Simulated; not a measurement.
## The vacancy V_O (site 1) in K2MoO4 (C2/m) at charge +1

One charge state (+1) of a vacancy in K2MoO4 (C2/m), run in a cell of 56 host atoms with 1 O taken out.

Calculated with an electronic-structure code; plane-wave PAW DFT, LDA; relaxation and single points of a defect supercell at fixed charge in a uniform background.

## Step 1: Set-up

The cell holds 55 atoms: 16 K, 8 Mo and 31 O. Its edges and angles: a = 9.378 Å, b = 11.077 Å, c = 13.378 Å, α = 43.8°, β = 91.4°, γ = 81.2°. It derives from K2MoO4 (space group C2/m). Nearest the centre at fractional (0.342, 0.728, 0.414): Mo23 at 1.76 Å, K1 at 2.66 Å, K9 at 2.68 Å, K5 at 2.81 Å, K14 at 2.83 Å, O54 at 2.85 Å, O35 at 2.87 Å, O42 at 2.88 Å. The cell carries charge +1.

Known beforehand: the electronic dielectric constant, (2.71, 2.75, 2.72), and the static one, principal values (5.40, 6.49, 13.84), from a response run on this crystal (DFPT, PBEsol) at that run's own cell.

The cell's shortest repeat is 9.4 Å.

The total moment is held at 1 μB.

## Step 2: Relaxing the atoms, LDA

Each atom starts 0.05 Å or so off its site in a random direction. Forces are taken at the zone centre alone. The cell holds 1 electron fewer than the neutral one, with a uniform background that keeps it neutral on the whole. The electron count is odd, so at least one spin is unpaired; this run locks the moment at 1 μB.

The input, qp1_M1.relax_smeared/input.yaml:

```yaml
crystal:
  lattice:
    - [-3.14470293, 5.87217824, 6.6008372]
    - [8.87602694, 0.0, 6.62766827]
    - [12.02072987, 5.87217824, 0.02683107]
  atoms:
    - { symbol: K, position: [0.1368419, 0.62681603, 0.3631581] }
    - { symbol: K, position: [0.1368419, 0.62681603, 0.8631581] }
    - { symbol: K, position: [0.6368419, 0.12681603, 0.3631581] }
    - { symbol: K, position: [0.6368419, 0.12681603, 0.8631581] }
    - { symbol: K, position: [0.3631581, 0.87318397, 0.1368419] }
    - { symbol: K, position: [0.3631581, 0.87318397, 0.6368419] }
    - { symbol: K, position: [0.8631581, 0.37318397, 0.1368419] }
    - { symbol: K, position: [0.8631581, 0.37318397, 0.6368419] }
    - { symbol: K, position: [0.20412279, 0.04848965, 0.29587721] }
    - { symbol: K, position: [0.20412279, 0.04848965, 0.79587721] }
    - { symbol: K, position: [0.70412279, 0.54848965, 0.29587721] }
    - { symbol: K, position: [0.70412279, 0.54848965, 0.79587721] }
    - { symbol: K, position: [0.29587721, 0.45151035, 0.20412279] }
    - { symbol: K, position: [0.29587721, 0.45151035, 0.70412279] }
    - { symbol: K, position: [0.79587721, 0.95151035, 0.20412279] }
    - { symbol: K, position: [0.79587721, 0.95151035, 0.70412279] }
    - { symbol: Mo, position: [0.47570248, 0.30069623, 0.02429752] }
    - { symbol: Mo, position: [0.47570248, 0.30069623, 0.52429752] }
    - { symbol: Mo, position: [0.97570248, 0.80069623, 0.02429752] }
    - { symbol: Mo, position: [0.97570248, 0.80069623, 0.52429752] }
    - { symbol: Mo, position: [0.02429752, 0.19930377, 0.47570248] }
    - { symbol: Mo, position: [0.02429752, 0.19930377, 0.97570248] }
    - { symbol: Mo, position: [0.52429752, 0.69930377, 0.47570248] }
    - { symbol: Mo, position: [0.52429752, 0.69930377, 0.97570248] }
    - { symbol: O, position: [0.41367825, 0.5165381, 0.34209151] }
    - { symbol: O, position: [0.41367825, 0.5165381, 0.84209151] }
    - { symbol: O, position: [0.91367825, 0.0165381, 0.34209151] }
    - { symbol: O, position: [0.91367825, 0.0165381, 0.84209151] }
    - { symbol: O, position: [0.34209151, 0.72769215, 0.41367825] }
    - { symbol: O, position: [0.34209151, 0.72769215, 0.91367825] }
    - { symbol: O, position: [0.84209151, 0.22769215, 0.41367825] }
    - { symbol: O, position: [0.84209151, 0.22769215, 0.91367825] }
    - { symbol: O, position: [0.08632175, 0.9834619, 0.15790849] }
    - { symbol: O, position: [0.08632175, 0.9834619, 0.65790849] }
    - { symbol: O, position: [0.58632175, 0.4834619, 0.15790849] }
    - { symbol: O, position: [0.58632175, 0.4834619, 0.65790849] }
    - { symbol: O, position: [0.15790849, 0.77230785, 0.08632175] }
    - { symbol: O, position: [0.15790849, 0.77230785, 0.58632175] }
    - { symbol: O, position: [0.65790849, 0.27230785, 0.08632175] }
    - { symbol: O, position: [0.65790849, 0.27230785, 0.58632175] }
    - { symbol: O, position: [0.13795335, 0.22267637, 0.36204665] }
    - { symbol: O, position: [0.13795335, 0.22267637, 0.86204665] }
    - { symbol: O, position: [0.63795335, 0.72267637, 0.36204665] }
    - { symbol: O, position: [0.63795335, 0.72267637, 0.86204665] }
    - { symbol: O, position: [0.36204665, 0.27732363, 0.13795335] }
    - { symbol: O, position: [0.36204665, 0.27732363, 0.63795335] }
    - { symbol: O, position: [0.86204665, 0.77732363, 0.13795335] }
    - { symbol: O, position: [0.86204665, 0.77732363, 0.63795335] }
    - { symbol: O, position: [0.47570732, 0.14124695, 0.02429268] }
    - { symbol: O, position: [0.47570732, 0.14124695, 0.52429268] }
    - { symbol: O, position: [0.97570732, 0.64124695, 0.02429268] }
    - { symbol: O, position: [0.97570732, 0.64124695, 0.52429268] }
    - { symbol: O, position: [0.02429268, 0.35875305, 0.47570732] }
    - { symbol: O, position: [0.02429268, 0.35875305, 0.97570732] }
    - { symbol: O, position: [0.52429268, 0.85875305, 0.47570732] }
    - { symbol: O, position: [0.52429268, 0.85875305, 0.97570732] }
  supercell: [1, 1, 1]
  defects: [{ vacancy: 28 }]
total_charge: 1
basis:
  ecutwfc: 420
  xc_grid: 2
hamiltonian:
  xc: lda
kpoints:
  mp_grid: { grid: [1, 1, 1] }
magnetization:
  spin_polarized: true
  initial_magnetization: 1
  spin_locking: { lock_magnetization: hard }
scf:
  occupations: { method: fermi_dirac, width: 0.01 }
  max_iter: 60
output:
  forces: true
  charged_corrections:
    epsilon: [2.71, 2.75, 2.72]
    static_epsilon: [[6.43, 0.0, -0.24], [0.0, 13.84, 0.0], [-0.24, 0.0, 5.46]]
relax:
  f_tol: 0.01
  max_steps: 80
  random_displacement: { amplitude: 0.05, seed: 7 }
checkpoint:
  write: "../qp1_M1.relax_smeared.run"
  compress: false
  write_wavefunctions: true
  write_every: 100000
```

On the command line:

```sh
> dft run input.yaml --threads 4 --pin off --max-ram 7536MiB --backend cpu --events-out ev --progress --plain --runs-dir out
```

Numbers of over 12 decimals in the logs are rounded to 6 here.

Output:

```text
[... repeated set-up lines and file paths are left out, and long positions are rounded to six places ...]
Engine: dft, x86_64-unknown-linux-gnu
Pseudopotentials: kind: paw
Pseudopotential: K, paw, valence charge 9, recommended cutoff 420 eV (normal), K.paw
Pseudopotential: Mo, paw, valence charge 14, recommended cutoff 420 eV (normal), Mo.paw
Pseudopotential: O, paw, valence charge 6, recommended cutoff 420 eV (normal), O.paw
Functional definition: SPW92
  exchange = slater_x
  correlation = pw_c
Crystal: 55 atoms, lattice volume = 932.869 Å³
Basis set: ecut = 420 eV, 18213 PW (Γ), exchange–correlation on 128×150×180 points (8 copies of the dense FFT grid, shifted against one another)
Bands: 276, of which v1, the nominal top of the filled ones, is band 221 counted from 1 (220 counted from 0)
Symmetry: 1 space group operations
k-points: 1
Non-local potential: K, projectors of the file, l = 0: 3, l = 1: 2, l = 2: 2
Non-local potential: Mo, projectors of the file, l = 0: 3, l = 1: 2, l = 2: 2, l = 3: 1
Non-local potential: O, projectors of the file, l = 0: 2, l = 1: 2, l = 2: 1
PAW form: soft (Blöchl's): semilocal exchange-correlation on the pseudo side does not see the compensation charge
PAW frozen core: K, regenerated for the run's functional, and the local potential with it (the file was generated under x = pbe(κ = 0.804, μ = 0.219515), c = pbe(β = 0.066725))
PAW frozen core: Mo, regenerated for the run's functional, and the local potential with it (the file was generated under x = pbe(κ = 0.804, μ = 0.219515), c = pbe(β = 0.066725))
PAW frozen core: O, regenerated for the run's functional, and the local potential with it (the file was generated under x = pbe(κ = 0.804, μ = 0.219515), c = pbe(β = 0.066725))
PAW one-centre angular grid: K, 110 points (default); XC on 64 Gauss nodes
PAW one-centre angular grid: Mo, 590 points (default); XC on 64 Gauss nodes
PAW one-centre angular grid: O, 110 points (default); XC on 64 Gauss nodes
Initial density: superposition of atomic densities (chi_scale 0.1, normalization cell, long waves kept (reshape's long-wave potential 0.24 eV rms))
Starting moments: Σ|m| = 1 μB on 55 of 55 sites
Initial wavefunctions: pseudopotential atomic-orbital guess
Functional: x = slater, c = lda
SCF iter   1: F=—  HF=-79913.136830 eV  |F-HF|=—  |Δ(HF+E_count)|=         —  Δρ=4.40e-2 (↑4.40e-2 ↓4.39e-2)  dr2=1.64e2  dr2_m=3.75e-2  M=1.000 μB ∫|m|=1.021 μB  β_m=0.30  ethr=3.10e-3  ⟨swp⟩=7.0  Hψ=2312  notcnv=0  defer=34
preconditioner: auto → Resta (q_TF=auto, 2.408 Å⁻¹)  ε∞=3.9  [insulator: Δε(μ)=0.073 eV  Ē_g=13.295 eV  σ=0.010 eV  W_gap=0.95  n_scr=216 (ndim 8)  ℏωp=22.6 eV  f_vac=0.000  D(μ)=4.89/eV (n_scr^D=18)  ε∞_Penn≈3.9]
spin=Collinear: Resta preconditioning applied to the charge; magnetization (m = ρ↑ − ρ↓) channel mixes plain (no charge-response kernel on spin).
SCF iter   2: F=—  HF=-79920.038855 eV  |F-HF|=—  |Δ(HF+E_count)|=    6.90e0  Δρ=2.51e-2 (↑2.48e-2 ↓2.51e-2)  dr2=4.82e1  dr2_m=6.06e-2  M=1.000 μB ∫|m|=1.045 μB  β_m=0.47  ethr=3.10e-3  ⟨swp⟩=4.0  Hψ=1087  notcnv=0  defer=98
SCF iter   3: F=—  HF=-79933.395592 eV  |F-HF|=—  |Δ(HF+E_count)|=    1.34e1  Δρ=8.74e-3 (↑8.74e-3 ↓8.68e-3)  dr2=4.44e0  dr2_m=2.68e-2  M=1.000 μB ∫|m|=1.043 μB  β_m=0.67  ethr=3.10e-3  ⟨swp⟩=5.0  Hψ=987  notcnv=0  defer=98
SCF iter   4: F=—  HF=-79935.438494 eV  |F-HF|=—  |Δ(HF+E_count)|=    2.04e0  Δρ=3.73e-3 (↑3.73e-3 ↓3.61e-3)  dr2=5.70e-1  dr2_m=2.65e-3  M=1.000 μB ∫|m|=1.058 μB  β_m=0.74  ethr=1.01e-3  ⟨swp⟩=5.5  Hψ=945  notcnv=0  defer=98
SCF iter   5: F=—  HF=-79935.618273 eV  |F-HF|=—  |Δ(HF+E_count)|=   1.80e-1  Δρ=1.60e-3 (↑1.60e-3 ↓1.57e-3)  dr2=1.10e-1  dr2_m=6.09e-4  M=1.000 μB ∫|m|=1.060 μB  β_m=0.72  ethr=1.29e-4  ⟨swp⟩=7.5  Hψ=1034  notcnv=0  defer=99
SCF iter   6: F=—  HF=-79935.617356 eV  |F-HF|=—  |Δ(HF+E_count)|=         —  Δρ=6.88e-4 (↑6.71e-4 ↓6.88e-4)  dr2=2.18e-2  dr2_m=4.86e-4  M=1.000 μB ∫|m|=1.074 μB  β_m=0.72  ethr=2.50e-5  ⟨swp⟩=7.0  Hψ=977  notcnv=0  defer=99
SCF iter   7: F=—  HF=-79935.617974 eV  |F-HF|=—  |Δ(HF+E_count)|=   6.18e-4  Δρ=2.66e-4 (↑2.33e-4 ↓2.66e-4)  dr2=4.12e-3  dr2_m=7.47e-5  M=1.000 μB ∫|m|=1.076 μB  β_m=0.86  ethr=4.95e-6  ⟨swp⟩=6.0  Hψ=759  notcnv=0  defer=99
SCF iter   8: F=—  HF=-79935.617921 eV  |F-HF|=—  |Δ(HF+E_count)|=   5.37e-5  Δρ=1.15e-4 (↑1.14e-4 ↓1.15e-4)  dr2=6.37e-4  dr2_m=1.78e-6  M=1.000 μB ∫|m|=1.079 μB  β_m=0.80  ethr=9.34e-7  ⟨swp⟩=5.5  Hψ=889  notcnv=0  defer=99
SCF iter   9: F=—  HF=-79935.617876 eV  |F-HF|=—  |Δ(HF+E_count)|=   4.43e-5  Δρ=4.53e-5 (↑4.53e-5 ↓4.40e-5)  dr2=1.19e-4  dr2_m=2.50e-7  M=1.000 μB ∫|m|=1.079 μB  β_m=0.82  ethr=1.44e-7  ⟨swp⟩=2.0  Hψ=949  notcnv=0  defer=98
SCF iter  10: F=—  HF=-79935.617869 eV  |F-HF|=—  |Δ(HF+E_count)|=   7.41e-6  Δρ=1.36e-5 (↑1.36e-5 ↓1.29e-5)  dr2=1.40e-5  dr2_m=4.07e-8  M=1.000 μB ∫|m|=1.079 μB  β_m=0.83  ethr=2.70e-8  ⟨swp⟩=2.0  Hψ=895  notcnv=0  defer=98
SCF iter  11: F=—  HF=-79935.617870 eV  |F-HF|=—  |Δ(HF+E_count)|=   9.44e-7  Δρ=7.16e-6 (↑6.68e-6 ↓7.16e-6)  dr2=1.62e-6  dr2_m=1.56e-8  M=1.000 μB ∫|m|=1.079 μB  β_m=0.83  ethr=3.17e-9  ⟨swp⟩=2.0  Hψ=909  notcnv=0  defer=98
SCF iter  12: F=—  HF=-79935.617870 eV  |F-HF|=—  |Δ(HF+E_count)|=   5.10e-7  Δρ=2.87e-6 (↑2.87e-6 ↓2.64e-6)  dr2=2.49e-7  dr2_m=8.72e-10  M=1.000 μB ∫|m|=1.079 μB  β_m=0.78  ethr=3.68e-10  ⟨swp⟩=2.0  Hψ=983  notcnv=0  defer=98
SCF iter  13: F=-79935.617870 eV  HF=-79935.617870 eV  |F-HF|=3.72e-8  |Δ(HF+E_count)|=   6.59e-8  Δρ=1.13e-6 (↑1.13e-6 ↓1.13e-6)  dr2=5.91e-8  dr2_m=7.33e-11  M=1.000 μB ∫|m|=1.079 μB  ethr=5.64e-11  ⟨swp⟩=1.0  Hψ=1463  notcnv=0
SCF 1 converged in 13 iterations: F = -79935.617870 eV  dr2 = 5.91e-8
  greatest PAW one-centre occupation: 1.000 electrons in one spin orbital (limit 2), on the Mo atom at site 22 (counted from 0), in its partial waves of l = 0
relax step   1: F+E_penalty+E_count = -79935.61787028 eV  Δ(F+E_penalty+E_count) = +0.000e0 eV  max|allowed force component| = 5.355e0 eV/Å  Δτ_max = 0.0000 Å  (13 SCF iters, dr2 threshold 2.50e-6 eV, accepted)
[... the SCF cycles and remarks between the steps are left out from here to the last step ...]
relax step   2: F+E_penalty+E_count = -79937.47457448 eV  Δ(F+E_penalty+E_count) = -1.857e0 eV  max|allowed force component| = 1.205e0 eV/Å  Δτ_max = 0.1949 Å  (7 SCF iters, dr2 threshold 1.00e-4 eV, accepted)
relax step   3: F+E_penalty+E_count = -79937.70885687 eV  Δ(F+E_penalty+E_count) = -2.343e-1 eV  max|allowed force component| = 1.610e-1 eV/Å  Δτ_max = 0.2000 Å  (6 SCF iters, dr2 threshold 9.07e-5 eV, accepted)
[...]
relax step  15: F+E_penalty+E_count = -79938.22072595 eV  Δ(F+E_penalty+E_count) = -2.452e-3 eV  max|allowed force component| = 1.655e-1 eV/Å  Δτ_max = 0.1463 Å  (8 SCF iters, dr2 threshold 7.44e-7 eV, accepted)
relax step  16: F+E_penalty+E_count = -79938.20799668 eV  Δ(F+E_penalty+E_count) = +1.273e-2 eV  max|allowed force component| = 1.499e-1 eV/Å  Δτ_max = 0.2000 Å  (8 SCF iters, dr2 threshold 3.48e-6 eV, rejected (line search))
relax step  17: F+E_penalty+E_count = -79938.22601913 eV  Δ(F+E_penalty+E_count) = -5.293e-3 eV  max|allowed force component| = 7.474e-2 eV/Å  Δτ_max = 0.0506 Å  (10 SCF iters, accepted)
relax step  18: F+E_penalty+E_count = -79938.22602727 eV  Δ(F+E_penalty+E_count) = -8.138e-6 eV  max|allowed force component| = 4.062e-2 eV/Å  Δτ_max = 0.0405 Å  (7 SCF iters, dr2 threshold 1.14e-6 eV, accepted)
relax step  19: F+E_penalty+E_count = -79938.22273974 eV  Δ(F+E_penalty+E_count) = +3.288e-3 eV  max|allowed force component| = 1.340e-1 eV/Å  Δτ_max = 0.0899 Å  (8 SCF iters, dr2 threshold 3.37e-7 eV, rejected (line search))
relax step  20: F+E_penalty+E_count = -79938.22682632 eV  Δ(F+E_penalty+E_count) = -7.990e-4 eV  max|allowed force component| = 1.579e-2 eV/Å  Δτ_max = 0.0262 Å  (9 SCF iters, accepted)
SCF iter   1: F=—  HF=-79938.226262 eV  |F-HF|=—  |Δ(HF+E_count)|=         —  Δρ=1.57e-4 (↑1.57e-4 ↓1.56e-4)  dr2=8.00e-4  dr2_m=6.67e-6  M=1.000 μB ∫|m|=1.055 μB  β_m=0.65  ethr=7.24e-7  ⟨swp⟩=4.0  Hψ=1334  notcnv=0  defer=102
SCF iter   2: F=—  HF=-79938.226931 eV  |F-HF|=—  |Δ(HF+E_count)|=   6.69e-4  Δρ=5.64e-5 (↑5.64e-5 ↓5.52e-5)  dr2=8.56e-5  dr2_m=1.10e-6  M=1.000 μB ∫|m|=1.055 μB  β_m=0.58  ethr=1.81e-7  ⟨swp⟩=2.0  Hψ=824  notcnv=0  defer=102
SCF iter   3: F=—  HF=-79938.226912 eV  |F-HF|=—  |Δ(HF+E_count)|=   1.90e-5  Δρ=1.95e-5 (↑1.95e-5 ↓1.90e-5)  dr2=1.14e-5  dr2_m=9.62e-8  M=1.000 μB ∫|m|=1.055 μB  β_m=0.72  ethr=1.94e-8  ⟨swp⟩=2.5  Hψ=941  notcnv=0  defer=102
SCF iter   4: F=—  HF=-79938.226911 eV  |F-HF|=—  |Δ(HF+E_count)|=   1.72e-6  Δρ=5.83e-6 (↑5.73e-6 ↓5.83e-6)  dr2=1.48e-6  dr2_m=1.79e-9  M=1.000 μB ∫|m|=1.055 μB  β_m=0.72  ethr=2.57e-9  ⟨swp⟩=2.0  Hψ=835  notcnv=0  defer=102
SCF iter   5: F=—  HF=-79938.226911 eV  |F-HF|=—  |Δ(HF+E_count)|=   2.71e-7  Δρ=2.12e-6 (↑2.12e-6 ↓2.07e-6)  dr2=1.94e-7  dr2_m=1.05e-9  M=1.000 μB ∫|m|=1.055 μB  β_m=0.86  ethr=3.35e-10  ⟨swp⟩=2.0  Hψ=895  notcnv=0  defer=102
SCF iter   6: F=-79938.226911 eV  HF=-79938.226911 eV  |F-HF|=4.13e-8  |Δ(HF+E_count)|=   4.79e-8  Δρ=1.05e-6 (↑1.05e-6 ↓1.05e-6)  dr2=5.32e-8  dr2_m=5.20e-11  M=1.000 μB ∫|m|=1.055 μB  ethr=2.27e-11  ⟨swp⟩=2.0  Hψ=1789  notcnv=0
SCF 21 converged in 6 iterations: F = -79938.226911 eV  dr2 = 5.32e-8
relax step  21: F+E_penalty+E_count = -79938.22691079 eV  Δ(F+E_penalty+E_count) = -8.447e-5 eV  max|allowed force component| = 7.163e-3 eV/Å  Δτ_max = 0.0065 Å  (6 SCF iters, accepted)
NSCF: frozen V_eff on 1 k-points
the band table was solved once a step of the walk had ended and its energy, with any forces and stress, was formed, with the checks that follow a solve (2141 applications of the Hamiltonian). They found nothing against the state; [...]
SCF converged after 6 iterations
Stability checked in part: among states of this total moment the steps that led to this state did not find it unstable. No probe was made; neither looks for a lower state of another moment (fixed_total_moment; see scf.lower_state_search)
Magnetization: 1.0000 μB (221.0000 up, 220.0000 down)
Absolute magnetization: 1.0593 μB (∫|ρ↑−ρ↓|, with the PAW one-centre terms)
Spin contamination: 0.0015 ħ² per cell (⟨S²⟩ above its minimum at these occupations)
Per-site moments (μB) at R_I (Å): [(0.000182258, 1.056844), (3.201677967156817e-5, 1.064666), (0.000136145, 1.093852), [... 52 left out ...]
Free energy (F): -79938.226911 eV
Harris-Foulkes:  -79938.226911 eV  (|F-HF|=4.13e-8)
Internal energy: -79938.226911 eV  (E = F + TS)
E sigma→0 (E₀):  -79938.226911 eV
Fermi energy:    7.059559 (↑ 7.195446, ↓ 5.582239) eV
--- Per-component energies (eV) ---
  E_band       = -4024.877207
  E_kinetic    = 12962.096700
  E_local      = -35167.883572  (includes V_loc(G=0)·N_el)
  E_nonlocal   = 2963.467130
  E_hartree    = 12660.285931
  E_xc         = -5814.293490
  E_vxc        = -7309.371433  (∫ρ·V_xc dr)
  E_paw        = -41146.873995  (= ΣΔE_a)
  E_vpaw       = -2793.832219  (= ΣTr[D̂ρ^β])
  E_aug_tail   = 0.077545  (compensation charges beyond the density's cutoff)
  E_ewald      = -26406.010254
  E_core_change = 10.907095  (= ΣΔE_core)
  E_smearing   = -0.000000  (= −TS)
  E_closure    = 0.000000  (closes the sum)
  E_deformation_potential = 13.983648  (in the stress; not in F)
  Σ components = -79938.226911   (vs F -79938.226911, Δ=0.00e0)
--- Forces (eV/Å), atoms counted from 1 ---
  atom   1  K      0.00004423    -0.00043211    -0.00015901
  atom   2  K      0.00176292    -0.00047458    -0.00015070
  [... 2 atoms left out ...]
  atom   5  K     -0.00162211     0.00020900    -0.00018732
  [... 3 atoms left out ...]
  atom   9  K      0.00081957    -0.00080926     0.00049220
  [... 4 atoms left out ...]
  atom  14  K     -0.00346262     0.00035148     0.00043604
  [... 8 atoms left out ...]
  atom  23  Mo     0.00441352     0.00097449    -0.00158199
  [... 1 atom left out ...]
  atom  25  O     -0.00142470     0.00243617    -0.00098129
  [... 6 atoms left out ...]
  atom  32  O      0.00133097     0.00175132    -0.00092394
  [... 2 atoms left out ...]
  atom  35  O     -0.00103800     0.00115102     0.00083351
  [... 6 atoms left out ...]
  atom  42  O     -0.00304983     0.00272778    -0.00102028
  [... 11 atoms left out ...]
  atom  54  O      0.00085102    -0.00020532    -0.00023844
  [... 1 atom left out ...]
  max |Σ_I F_I| component: 5.89e-5 eV/Å
--- Charged-cell corrections in eV (Makov–Payne, q = +1.000 e, ε = [[6.430, 0.000, -0.240], [0.000, 13.840, 0.000], [-0.240, 0.000, 5.460]]) ---
  F (periodic)     = -79938.226911  (uncorrected; the corrections below are reported, never added to it)
  E_corr1          = +0.256067  (monopole, q²α_M/2ε̄L, of the cell on which ε is isotropic)
  F Makov-Payne    = -79937.970843  (F + E_corr1; no measured alignment; for a localised charge, not one spread in a band: unchecked)
  no potential alignment in this run, which stands beside a crystal: run the host's input off dft write-host-input, and read the two finished runs by dft place-levels (neither reads a slab, a wire or a sheet, whose cell leaves a vacuum)
--- Band table (eV) ---
  k-point 0 ↑: bands = ["-56.6083", "-56.1777", "-56.1415", "-56.1093", [... 268 left out ...] "12.2192", "12.2572", "12.3913", "12.4488"]
  k-point 0 ↓: bands = ["-56.5816", "-56.1776", "-56.1408", "-56.1080", [... 268 left out ...] "12.2360", "12.2743", "12.4030", "12.4580"]
--- Relaxed structure (21 steps of the walk, 17 accepted, 0 SCFs on fresh bases) ---
  F+E_penalty+E_count = -79938.22691079 eV   max|allowed force component| = 7.163e-3 eV/Å
  atoms:
    - { symbol: K, position: [0.107315, 0.635929, 0.351763] }
    - { symbol: K, position: [0.137196, 0.628528, 0.861529] }
    [... 2 atoms left out ...]
    - { symbol: K, position: [0.356462, 0.894946, 0.106496] }
    [... 3 atoms left out ...]
    - { symbol: K, position: [0.207681, 0.050577, 0.292351] }
    [... 4 atoms left out ...]
    - { symbol: K, position: [0.295064, 0.436575, 0.727444] }
    [... 8 atoms left out ...]
    - { symbol: Mo, position: [0.526944, 0.681601, 0.465380] }
    [... 1 atom left out ...]
    - { symbol: O, position: [0.405778, 0.585455, 0.413791] }
    [... 6 atoms left out ...]
    - { symbol: O, position: [0.092920, 0.978256, 0.160830] }
    [... 2 atoms left out ...]
    - { symbol: O, position: [0.567689, 0.470240, 0.653234] }
    [... 6 atoms left out ...]
    - { symbol: O, position: [0.655005, 0.715671, 0.358977] }
    [... 11 atoms left out ...]
    - { symbol: O, position: [0.497360, 0.847472, 0.460146] }
    [... 1 atom left out ...]
```

Run time: 5 min. Hardware: 4 threads of AMD EPYC 7R43, shared host; peak memory 1.8 GiB; 19 min of CPU time.

(Part 1 of 2 ends here.)

[Logs are printed without paths, hosts, clocks, repeated set-up lines and the standing remarks that a program may print on its own settings, such as how far it seeks lower states.]

[Hosts, paths, dates, database ids (printed as entryN), source tags and the programs' standing remarks are cut or masked in the printed files.]

[A defect's name tells the site on which it was built; relaxed atoms can leave that site.]

[For some hosts the program warned that the k-mesh of the response run may be too coarse for force constants and the static dielectric constant; such warnings are not shown here.]
